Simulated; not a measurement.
**The substitutional impurity Rb_Al in AlN (P6_3mc) at charge 0**

One charge state (0) of a substitutional impurity in AlN (P6_3mc), run in a cell of 72 host atoms with 1 Al taken out and 1 Rb put in.

Main program and level: unnamed code; plane-wave PAW DFT, r2SCAN; relaxation and single points of a defect supercell.

## 1. Set-up

The cell holds 72 atoms: 35 Al, 36 N and 1 Rb. Cell: a = 9.320 Å, b = 9.320 Å, c = 9.956 Å, α = 90.0°, β = 90.0°, γ = 120.0°. It derives from AlN (space group P6_3mc). Nearest the centre at fractional (0.444, 0.556, 0.500): Rb34 at 0.00 Å, N11 at 1.89 Å, N43 at 1.89 Å, N35 at 1.89 Å, N40 at 1.90 Å, Al9 at 3.07 Å, Al13 at 3.07 Å, Al41 at 3.07 Å.

Coordinates:

```xyz
72
Lattice="9.3196 0.0000 0.0000 -4.6598 8.0710 0.0000 0.0000 0.0000 9.9565" Properties=species:S:1:pos:R:3 pbc="T T T"
Al    1.5533    0.8968    2.4852
Al    0.0000    1.7936    4.9743
N     1.5533    0.8968    4.3848
N     0.0000    1.7936    1.8957
Al    1.5533    0.8968    7.4634
Al    0.0000    1.7936    9.9525
N     1.5533    0.8968    9.3631
N     0.0000    1.7936    6.8739
Al    0.0000    3.5871    2.4852
Al   -1.5533    4.4839    4.9743
N     0.0000    3.5871    4.3848
N    -1.5533    4.4839    1.8957
Al    0.0000    3.5871    7.4634
Al   -1.5533    4.4839    9.9525
N     0.0000    3.5871    9.3631
N    -1.5533    4.4839    6.8739
Al   -1.5533    6.2774    2.4852
Al   -3.1065    7.1742    4.9743
N    -1.5533    6.2774    4.3848
N    -3.1065    7.1742    1.8957
Al   -1.5533    6.2774    7.4634
Al   -3.1065    7.1742    9.9525
N    -1.5533    6.2774    9.3631
N    -3.1065    7.1742    6.8739
Al    4.6598    0.8968    2.4852
Al    3.1065    1.7936    4.9743
N     4.6598    0.8968    4.3848
N     3.1065    1.7936    1.8957
Al    4.6598    0.8968    7.4634
Al    3.1065    1.7936    9.9525
N     4.6598    0.8968    9.3631
N     3.1065    1.7936    6.8739
Al    3.1065    3.5871    2.4852
Rb    1.5533    4.4839    4.9743
N     3.1065    3.5871    4.3848
N     1.5533    4.4839    1.8957
Al    3.1065    3.5871    7.4634
Al    1.5533    4.4839    9.9525
N     3.1065    3.5871    9.3631
N     1.5533    4.4839    6.8739
Al    1.5533    6.2774    2.4852
Al    0.0000    7.1742    4.9743
N     1.5533    6.2774    4.3848
N     0.0000    7.1742    1.8957
Al    1.5533    6.2774    7.4634
Al    0.0000    7.1742    9.9525
N     1.5533    6.2774    9.3631
N     0.0000    7.1742    6.8739
Al    7.7663    0.8968    2.4852
Al    6.2130    1.7936    4.9743
N     7.7663    0.8968    4.3848
N     6.2130    1.7936    1.8957
Al    7.7663    0.8968    7.4634
Al    6.2130    1.7936    9.9525
N     7.7663    0.8968    9.3631
N     6.2130    1.7936    6.8739
Al    6.2130    3.5871    2.4852
Al    4.6598    4.4839    4.9743
N     6.2130    3.5871    4.3848
N     4.6598    4.4839    1.8957
Al    6.2130    3.5871    7.4634
Al    4.6598    4.4839    9.9525
N     6.2130    3.5871    9.3631
N     4.6598    4.4839    6.8739
Al    4.6598    6.2774    2.4852
Al    3.1065    7.1742    4.9743
N     4.6598    6.2774    4.3848
N     3.1065    7.1742    1.8957
Al    4.6598    6.2774    7.4634
Al    3.1065    7.1742    9.9525
N     4.6598    6.2774    9.3631
N     3.1065    7.1742    6.8739
```

Known beforehand: the electronic dielectric constant, (4.49, 4.49, 4.72), and the static one, (8.15, 8.15, 9.65), computed on the host (DFPT, PBEsol, on the r2SCAN cell), and a cell off the functional's own equilibrium shifts the ionic part.

The cell's shortest repeat is 9.3 Å.

The run is spin-polarised, with the moment locked to 2 μB.

## 2. Relaxation, r2SCAN

Random displacements of about 0.05 Å break the site symmetry at the start, so that the relaxation can reach a distorted minimum if there is one. Forces are taken at one point at (¼, ¼, ¼). The moment is locked at 2 μB to get this spin state; other moments, where tried, are runs of their own.

The input, q0_M2.relax/input.yaml:

```yaml
crystal:
  lattice:
    - [9.31956554, 9.0e-08, 0.0]
    - [-4.65978284, 8.07098046, 0.0]
    - [0.0, 0.0, 9.95647772]
  atoms:
    - { symbol: Al, position: [0.22222222, 0.11111111, 0.24960167] }
    - { symbol: Al, position: [0.11111111, 0.22222222, 0.49960167] }
    - { symbol: "N", position: [0.22222222, 0.11111111, 0.44039833] }
    - { symbol: "N", position: [0.11111111, 0.22222222, 0.19039833] }
    - { symbol: Al, position: [0.22222222, 0.11111111, 0.74960167] }
    - { symbol: Al, position: [0.11111111, 0.22222222, 0.99960167] }
    - { symbol: "N", position: [0.22222222, 0.11111111, 0.94039833] }
    - { symbol: "N", position: [0.11111111, 0.22222222, 0.69039833] }
    - { symbol: Al, position: [0.22222222, 0.44444444, 0.24960167] }
    - { symbol: Al, position: [0.11111111, 0.55555556, 0.49960167] }
    - { symbol: "N", position: [0.22222222, 0.44444444, 0.44039833] }
    - { symbol: "N", position: [0.11111111, 0.55555556, 0.19039833] }
    - { symbol: Al, position: [0.22222222, 0.44444444, 0.74960167] }
    - { symbol: Al, position: [0.11111111, 0.55555556, 0.99960167] }
    - { symbol: "N", position: [0.22222222, 0.44444444, 0.94039833] }
    - { symbol: "N", position: [0.11111111, 0.55555556, 0.69039833] }
    - { symbol: Al, position: [0.22222222, 0.77777778, 0.24960167] }
    - { symbol: Al, position: [0.11111111, 0.88888889, 0.49960167] }
    - { symbol: "N", position: [0.22222222, 0.77777778, 0.44039833] }
    - { symbol: "N", position: [0.11111111, 0.88888889, 0.19039833] }
    - { symbol: Al, position: [0.22222222, 0.77777778, 0.74960167] }
    - { symbol: Al, position: [0.11111111, 0.88888889, 0.99960167] }
    - { symbol: "N", position: [0.22222222, 0.77777778, 0.94039833] }
    - { symbol: "N", position: [0.11111111, 0.88888889, 0.69039833] }
    - { symbol: Al, position: [0.55555556, 0.11111111, 0.24960167] }
    - { symbol: Al, position: [0.44444444, 0.22222222, 0.49960167] }
    - { symbol: "N", position: [0.55555556, 0.11111111, 0.44039833] }
    - { symbol: "N", position: [0.44444444, 0.22222222, 0.19039833] }
    - { symbol: Al, position: [0.55555556, 0.11111111, 0.74960167] }
    - { symbol: Al, position: [0.44444444, 0.22222222, 0.99960167] }
    - { symbol: "N", position: [0.55555556, 0.11111111, 0.94039833] }
    - { symbol: "N", position: [0.44444444, 0.22222222, 0.69039833] }
    - { symbol: Al, position: [0.55555556, 0.44444444, 0.24960167] }
    - { symbol: Rb, position: [0.44444444, 0.55555556, 0.49960167] }
    - { symbol: "N", position: [0.55555556, 0.44444444, 0.44039833] }
    - { symbol: "N", position: [0.44444444, 0.55555556, 0.19039833] }
    - { symbol: Al, position: [0.55555556, 0.44444444, 0.74960167] }
    - { symbol: Al, position: [0.44444444, 0.55555556, 0.99960167] }
    - { symbol: "N", position: [0.55555556, 0.44444444, 0.94039833] }
    - { symbol: "N", position: [0.44444444, 0.55555556, 0.69039833] }
    - { symbol: Al, position: [0.55555556, 0.77777778, 0.24960167] }
    - { symbol: Al, position: [0.44444444, 0.88888889, 0.49960167] }
    - { symbol: "N", position: [0.55555556, 0.77777778, 0.44039833] }
    - { symbol: "N", position: [0.44444444, 0.88888889, 0.19039833] }
    - { symbol: Al, position: [0.55555556, 0.77777778, 0.74960167] }
    - { symbol: Al, position: [0.44444444, 0.88888889, 0.99960167] }
    - { symbol: "N", position: [0.55555556, 0.77777778, 0.94039833] }
    - { symbol: "N", position: [0.44444444, 0.88888889, 0.69039833] }
    - { symbol: Al, position: [0.88888889, 0.11111111, 0.24960167] }
    - { symbol: Al, position: [0.77777778, 0.22222222, 0.49960167] }
    - { symbol: "N", position: [0.88888889, 0.11111111, 0.44039833] }
    - { symbol: "N", position: [0.77777778, 0.22222222, 0.19039833] }
    - { symbol: Al, position: [0.88888889, 0.11111111, 0.74960167] }
    - { symbol: Al, position: [0.77777778, 0.22222222, 0.99960167] }
    - { symbol: "N", position: [0.88888889, 0.11111111, 0.94039833] }
    - { symbol: "N", position: [0.77777778, 0.22222222, 0.69039833] }
    - { symbol: Al, position: [0.88888889, 0.44444444, 0.24960167] }
    - { symbol: Al, position: [0.77777778, 0.55555556, 0.49960167] }
    - { symbol: "N", position: [0.88888889, 0.44444444, 0.44039833] }
    - { symbol: "N", position: [0.77777778, 0.55555556, 0.19039833] }
    - { symbol: Al, position: [0.88888889, 0.44444444, 0.74960167] }
    - { symbol: Al, position: [0.77777778, 0.55555556, 0.99960167] }
    - { symbol: "N", position: [0.88888889, 0.44444444, 0.94039833] }
    - { symbol: "N", position: [0.77777778, 0.55555556, 0.69039833] }
    - { symbol: Al, position: [0.88888889, 0.77777778, 0.24960167] }
    - { symbol: Al, position: [0.77777778, 0.88888889, 0.49960167] }
    - { symbol: "N", position: [0.88888889, 0.77777778, 0.44039833] }
    - { symbol: "N", position: [0.77777778, 0.88888889, 0.19039833] }
    - { symbol: Al, position: [0.88888889, 0.77777778, 0.74960167] }
    - { symbol: Al, position: [0.77777778, 0.88888889, 0.99960167] }
    - { symbol: "N", position: [0.88888889, 0.77777778, 0.94039833] }
    - { symbol: "N", position: [0.77777778, 0.88888889, 0.69039833] }
  host:
    repeats: [3, 3, 2]
    atoms:
      - { symbol: Al, position: [0.66666667, 0.33333333, 0.49920333] }
      - { symbol: Al, position: [0.33333333, 0.66666667, 0.99920333] }
      - { symbol: "N", position: [0.66666667, 0.33333333, 0.88079667] }
      - { symbol: "N", position: [0.33333333, 0.66666667, 0.38079667] }
basis:
  ecutwfc: 500
  xc_grid: 2
hamiltonian:
  xc: r2scan
  pseudopotentials: { kind: paw, paw: { folder: soft_1 } }
kpoints:
  mp_grid: { grid: [1, 1, 1], shift: [0.25, 0.25, 0.25] }
magnetization:
  spin_polarized: true
  initial_magnetization: 2
  spin_locking: { lock_magnetization: hard }
scf:
  occupations: { method: fixed }
  max_iter: 60
output:
  forces: true
  charged_corrections:
    epsilon: [4.49, 4.49, 4.72]
    static_epsilon: [8.15, 8.15, 9.65]
    defect_position: [0.444444, 0.555556, 0.499602]
relax:
  f_tol: 0.02
  max_steps: 80
  random_displacement: { amplitude: 0.05, seed: 5224 }
checkpoint:
  write: "../q0_M2.relax.run"
  compress: false
  write_wavefunctions: true
  write_every: 100000
```

Command:

```bash
$ dft run input.yaml --threads 4 --pin off --max-ram 15073MiB --backend cpu --events-out ev --progress --plain --runs-dir out
```

Numbers of over 12 decimals in the logs are rounded to 6 here.

The log of the run:

```text
[... repeated set-up lines and file paths are left out, and long positions are rounded to six places ...]
Warning: This run holds its total moment fixed (magnetization.spin_locking.lock_magnetization: hard) and mixes its density by anderson or broyden (scf.mixing.algorithm, typed or taken by auto). [...]
Engine: dft, aarch64-unknown-linux-gnu
Pseudopotentials: kind: paw
Pseudopotential: Al, paw, valence charge 3, recommended cutoff 500 eV (meta_gga), soft_1/Al.paw
Pseudopotential: N, paw, valence charge 5, recommended cutoff 500 eV (meta_gga), soft_1/N.paw
Pseudopotential: Rb, paw, valence charge 9, recommended cutoff 500 eV (meta_gga), soft_1/Rb.paw
Functional definition: r2SCAN
  parameter k0 = 0.174
  parameter k1 = 0.065
  parameter a1 = 4.9479
  exchange = r2scan_x(k0 = k0, k1 = k1, a1 = a1)
  correlation = r2scan_c
Crystal: 72 atoms, lattice volume = 748.907 Å³
Basis set: ecut = 500 eV, 18913 PW (Γ), exchange–correlation on 144×144×150 points (8 copies of the dense FFT grid, shifted against one another)
Bands: 220, of which v1, the nominal top of the filled ones, is band 147 counted from 1 (146 counted from 0)
Symmetry: 1 space group operations
k-points: 1
Non-local potential: Al, projectors of the file, l = 0: 2, l = 1: 2, l = 2: 1
Non-local potential: N, projectors of the file, l = 0: 2, l = 1: 2, l = 2: 1
Non-local potential: Rb, projectors of the file, l = 0: 3, l = 1: 2, l = 2: 2
PAW form: soft (Blöchl's): semilocal exchange-correlation on the pseudo side does not see the compensation charge
PAW frozen core: Al, regenerated for the run's functional (the file was generated under x = pbe(κ = 0.804, μ = 0.219515), c = pbe(β = 0.066725))
PAW frozen core: N, regenerated for the run's functional (the file was generated under x = pbe(κ = 0.804, μ = 0.219515), c = pbe(β = 0.066725))
PAW frozen core: Rb, regenerated for the run's functional (the file was generated under x = pbe(κ = 0.804, μ = 0.219515), c = pbe(β = 0.066725))
PAW one-centre angular grid: Al, 302 points (default); XC on 160 Gauss nodes
PAW one-centre angular grid: N, 302 points (default); XC on 160 Gauss nodes
PAW one-centre angular grid: Rb, 302 points (default); XC on 160 Gauss nodes
Initial density: superposition of atomic densities (chi_scale 0.1, normalization cell, long waves kept (reshape's long-wave potential 0.20 eV rms))
Starting moments: Σ|m| = 2 μB on 72 of 72 sites
Initial wavefunctions: pseudopotential atomic-orbital guess
Functional: x = r2scan, c = r2scan; τ floored in thin density (d = 2e-4 eV/Å³)
SCF iter   1: F=—  HF=-36179.771394 eV  |F-HF|=—  |Δ(HF+E_count)|=         —  Δρ=6.86e-2 (↑6.86e-2 ↓6.61e-2)  dr2=1.71e2  dr2_τ=4.91e0  dr2_m=5.36e-1  M=2.000 μB ∫|m|=2.011 μB  β_m=1.20  ethr=3.10e-3  ⟨swp⟩=5.0  Hψ=1508  notcnv=0  defer=138
preconditioner: auto → Resta (q_TF=auto, 2.335 Å⁻¹)  ε∞=3.3  [insulator: Δε(μ)=0.142 eV  Ē_g=15.155 eV  n_scr=156 (ndim 8)  ℏωp=23.2 eV  f_vac=0.000  ε∞_Penn≈3.3]
spin=Collinear: Resta preconditioning applied to the charge; magnetization (m = ρ↑ − ρ↓) channel mixes plain (no charge-response kernel on spin).
SCF iter   2: F=—  HF=-36146.487805 eV  |F-HF|=—  |Δ(HF+E_count)|=    3.33e1  Δρ=3.49e-2 (↑3.49e-2 ↓3.49e-2)  dr2=4.78e1  dr2_τ=3.67e-1  dr2_m=1.12e-2  M=2.000 μB ∫|m|=2.166 μB  β_m=1.20  ethr=3.10e-3  ⟨swp⟩=3.0  Hψ=763  notcnv=0  defer=141  κ⁻¹=1.0e0(r=1)
SCF iter   3: F=—  HF=-36141.335028 eV  |F-HF|=—  |Δ(HF+E_count)|=    5.15e0  Δρ=1.76e-2 (↑1.76e-2 ↓1.74e-2)  dr2=6.00e0  dr2_τ=6.14e-2  dr2_m=8.83e-3  M=2.000 μB ∫|m|=2.243 μB  β_m=1.20  ethr=3.10e-3  ⟨swp⟩=3.0  Hψ=919  notcnv=0  defer=140  κ⁻¹=6.4e-2(r=2)
SCF iter   4: F=—  HF=-36141.923660 eV  |F-HF|=—  |Δ(HF+E_count)|=   5.89e-1  Δρ=1.17e-2 (↑1.17e-2 ↓1.17e-2)  dr2=2.11e0  dr2_τ=3.02e-2  dr2_m=2.97e-3  M=2.000 μB ∫|m|=2.198 μB  β_m=1.20  ethr=2.04e-3  ⟨swp⟩=2.0  Hψ=460  notcnv=0  defer=142  κ⁻¹=6.6e-3(r=3)
SCF iter   5: F=—  HF=-36142.059933 eV  |F-HF|=—  |Δ(HF+E_count)|=   1.36e-1  Δρ=2.04e-3 (↑2.04e-3 ↓1.92e-3)  dr2=8.27e-2  dr2_τ=1.49e-3  dr2_m=3.71e-3  M=2.000 μB ∫|m|=2.156 μB  β_m=1.20  ethr=7.18e-4  ⟨swp⟩=2.0  Hψ=531  notcnv=0  defer=142  κ⁻¹=4.0e-4(r=4)
SCF iter   6: F=—  HF=-36142.078041 eV  |F-HF|=—  |Δ(HF+E_count)|=   1.81e-2  Δρ=1.59e-3 (↑1.04e-3 ↓1.59e-3)  dr2=3.17e-2  dr2_τ=6.50e-4  dr2_m=4.28e-3  M=2.000 μB ∫|m|=2.163 μB  β_m=1.20  ethr=2.81e-5  ⟨swp⟩=2.5  Hψ=756  notcnv=0  defer=142  κ⁻¹=2.5e-4(r=5)
SCF iter   7: F=—  HF=-36142.086108 eV  |F-HF|=—  |Δ(HF+E_count)|=   8.07e-3  Δρ=1.86e-3 (↑7.10e-4 ↓1.86e-3)  dr2=3.98e-2  dr2_τ=5.47e-4  dr2_m=4.41e-3  M=2.000 μB ∫|m|=2.162 μB  β_m=1.20  ethr=1.08e-5  ⟨swp⟩=2.5  Hψ=606  notcnv=0  defer=142  κ⁻¹=3.3e-5(r=6)
SCF iter   8: F=—  HF=-36142.086316 eV  |F-HF|=—  |Δ(HF+E_count)|=   2.07e-4  Δρ=1.50e-3 (↑7.00e-4 ↓1.50e-3)  dr2=2.93e-2  dr2_τ=3.50e-4  dr2_m=2.34e-3  M=2.000 μB ∫|m|=2.160 μB  β_m=1.20  ethr=1.08e-5  ⟨swp⟩=2.0  Hψ=566  notcnv=0  defer=142  κ⁻¹=1.1e-5(r=7)
SCF iter   9: F=—  HF=-36142.084972 eV  |F-HF|=—  |Δ(HF+E_count)|=   1.34e-3  Δρ=6.54e-4 (↑4.48e-4 ↓6.54e-4)  dr2=5.23e-3  dr2_τ=1.34e-4  dr2_m=7.47e-4  M=2.000 μB ∫|m|=2.164 μB  β_m=1.20  ethr=9.95e-6  ⟨swp⟩=3.0  Hψ=611  notcnv=0  defer=142  κ⁻¹=1.8e-6(r=8)
[...]
relax step   9: F+E_penalty+E_count = -36153.00851897 eV  Δ(F+E_penalty+E_count) = -1.064e-2 eV  max|allowed force component| = 9.044e-2 eV/Å  Δτ_max = 0.0450 Å  (13 SCF iters, accepted)
relax step  10: F+E_penalty+E_count = -36153.00074691 eV  Δ(F+E_penalty+E_count) = +7.772e-3 eV  max|allowed force component| = 1.979e-1 eV/Å  Δτ_max = 0.0500 Å  (10 SCF iters, dr2 threshold 8.91e-7 eV, rejected (line search))
relax step  11: F+E_penalty+E_count = -36153.01016051 eV  Δ(F+E_penalty+E_count) = -1.642e-3 eV  max|allowed force component| = 5.152e-2 eV/Å  Δτ_max = 0.0124 Å  (13 SCF iters, accepted)
relax step  12: F+E_penalty+E_count = -36153.00753835 eV  Δ(F+E_penalty+E_count) = +2.622e-3 eV  max|allowed force component| = 1.155e-1 eV/Å  Δτ_max = 0.0250 Å  (10 SCF iters, dr2 threshold 5.97e-7 eV, rejected (line search))
[...]
relax step  13: F+E_penalty+E_count = -36153.01103988 eV  Δ(F+E_penalty+E_count) = -8.794e-4 eV  max|allowed force component| = 1.031e-2 eV/Å  Δτ_max = 0.0033 Å  (12 SCF iters, accepted)
NSCF: frozen V_eff on 1 k-points
the band table was solved once a step of the walk had ended and its energy, with any forces and stress, was formed, with the checks that follow a solve (2386 applications of the Hamiltonian). They found nothing against the state; [...]
iter 1 solved again at ethr=5.99e-12 eV; its pass at ethr=3.10e-3 eV (dr2=1.76e-8 eV) is discarded
SCF iter   1: F=—  HF=-36153.011040 eV  |F-HF|=—  |Δ(HF+E_count)|=         —  Δρ=1.05e-6 (↑7.34e-7 ↓1.05e-6)  dr2=1.77e-8  dr2_τ=2.42e-10  dr2_m=9.00e-10  M=2.000 μB ∫|m|=2.242 μB  β_m=1.20  ethr=5.99e-12  ⟨swp⟩=1.0  Hψ=1220  notcnv=0
SCF iter   2: F=-36153.011040 eV  HF=-36153.011040 eV  |F-HF|=2.87e-9  |Δ(HF+E_count)|=   1.89e-9  Δρ=7.66e-7 (↑6.10e-7 ↓7.66e-7)  dr2=1.29e-8  dr2_τ=8.09e-11  dr2_m=1.76e-10  M=2.000 μB ∫|m|=2.242 μB  ethr=5.99e-12  ⟨swp⟩=3.0  Hψ=853  notcnv=0
SCF 14 converged in 2 iterations: F = -36153.011040 eV  dr2 = 1.29e-8
NSCF: frozen V_eff on 1 k-points
the band table was solved once a step of the walk had ended and its energy, with any forces and stress, was formed, with the checks that follow a solve (1580 applications of the Hamiltonian). They found nothing against the state; [...]
SCF converged after 2 iterations
Stability not checked: this state was not tested for a lower state beside it, because the mixer in use, unlike msr1, does not test its closes by its own steps (another_mixer; see scf.mixing.algorithm and scf.lower_state_search)
Magnetization: 2.0000 μB (148.0000 up, 146.0000 down)
Absolute magnetization: 2.2456 μB (∫|ρ↑−ρ↓|, with the PAW one-centre terms)
Spin contamination: 0.0138 ħ² per cell (⟨S²⟩ above its minimum at these occupations)
Per-site moments (μB) at R_I (Å): [(1.7233633573003305e-5, 0.769841), (0.000626081, 0.748136), (0.00511995, 0.775249), [... 69 left out ...]
Free energy (F): -36153.011040 eV
Harris-Foulkes:  -36153.011040 eV  (|F-HF|=2.87e-9)
Internal energy: -36153.011040 eV  (E = F + TS)
E sigma→0 (E₀):  -36153.011040 eV
Fermi energy:    8.000630 (↑ 7.744008, ↓ 8.000630) eV
--- Per-component energies (eV) ---
  E_band       = 412.645031
  E_kinetic    = 5861.639894
  E_local      = -7928.430590  (includes V_loc(G=0)·N_el)
  E_nonlocal   = 1757.301620
  E_hartree    = 2890.438821
  E_xc         = -3556.746210
  E_vxc        = -4363.336171  (∫ρ·V_xc dr)
  E_paw        = -23947.040033  (= ΣΔE_a)
  E_vpaw       = -927.856296  (= ΣTr[D̂ρ^β])
  E_aug_tail   = 0.000321  (compensation charges beyond the density's cutoff)
  E_vtau       = 232.448573  (kinetic-family band-sum trace: ∫τ·v_τ [+ j·A + Jᵃ·Aᵃ] dr)
  E_ewald      = -11226.859819
  E_core_change = -3.315044  (= ΣΔE_core)
  E_smearing   = -0.000000  (= −TS)
  E_closure    = -0.000000  (closes the sum)
  Σ components = -36153.011040   (vs F -36153.011040, Δ=0.00e0)
--- Forces (eV/Å), atoms counted from 1 ---
  atom   1  Al     0.00031596    -0.00000701    -0.00210941
  atom   2  Al    -0.00047708    -0.00175514     0.00015985
  [... 6 atoms left out ...]
  atom   9  Al     0.00244130    -0.00056595    -0.00222181
  [... 1 atom left out ...]
  atom  11  N     -0.00838905    -0.00198209    -0.00328646
  [... 1 atom left out ...]
  atom  13  Al     0.00247730     0.00022773     0.00621954
  [... 20 atoms left out ...]
  atom  34  Rb     0.00640344     0.00860735    -0.01071948
  atom  35  N     -0.00052291     0.00550848    -0.00046741
  [... 1 atom left out ...]
  atom  37  Al    -0.00171546     0.00039470    -0.00001751
  [... 2 atoms left out ...]
  atom  40  N      0.00121656     0.00185664     0.00061214
  atom  41  Al     0.00194885    -0.00029623    -0.00415651
  [... 1 atom left out ...]
  atom  43  N      0.00470016    -0.00291455    -0.00121982
  [... 1 atom left out ...]
  atom  45  Al     0.00041562    -0.00439109     0.00337232
  [... 27 atoms left out ...]
  max |Σ_I F_I| component: 2.89e-2 eV/Å
--- Band table (eV) ---
  k-point 0 ↑: bands = ["-18.5161", "-8.7108", "-8.4543", "-8.3524", [... 212 left out ...] "18.2337", "18.3483", "18.4713", "18.6214"]
  k-point 0 ↓: bands = ["-18.3855", "-8.6178", "-8.3467", "-8.2670", [... 212 left out ...] "18.2528", "18.3653", "18.5081", "18.6915"]
--- Relaxed structure (13 steps of the walk, 9 accepted, 0 SCFs on fresh bases) ---
  F+E_penalty+E_count = -36153.01103988 eV   max|allowed force component| = 1.031e-2 eV/Å
  atoms:
    - { symbol: Al, position: [0.221604, 0.110620, 0.249100] }
    - { symbol: Al, position: [0.107766, 0.221570, 0.498543] }
    [... 6 atoms left out ...]
    - { symbol: Al, position: [0.217743, 0.442327, 0.241766] }
    [... 1 atom left out ...]
    - { symbol: N, position: [0.179322, 0.423689, 0.423880] }
    [... 1 atom left out ...]
    - { symbol: Al, position: [0.216096, 0.441363, 0.762176] }
    [... 20 atoms left out ...]
    - { symbol: Rb, position: [0.460020, 0.562801, 0.511023] }
    - { symbol: N, position: [0.583251, 0.416906, 0.419715] }
    [... 1 atom left out ...]
    - { symbol: Al, position: [0.557299, 0.441130, 0.764357] }
    [... 2 atoms left out ...]
    - { symbol: N, position: [0.443755, 0.554858, 0.758053] }
    - { symbol: Al, position: [0.557717, 0.782474, 0.233128] }
    [... 1 atom left out ...]
    - { symbol: N, position: [0.582603, 0.832745, 0.419306] }
    [... 1 atom left out ...]
    - { symbol: Al, position: [0.557217, 0.782579, 0.764326] }
    [... 27 atoms left out ...]
```

Wall time 8 min (4 threads of Arm Neoverse V1, shared host); peak memory 2.7 GiB.

[end of part 1 of 2]

[Logs are printed without paths, hosts, clocks, repeated set-up lines and the standing remarks that a program may print on its own settings, such as how far it seeks lower states.]

[Hosts, paths, dates, database ids (printed as entryN), source tags and the programs' standing remarks are cut or masked in the printed files.]

[A defect's name tells the site on which it was built; relaxed atoms can leave that site.]

[For some hosts the program warned that the k-mesh of the response run may be too coarse for force constants and the static dielectric constant; such warnings are not shown here.]
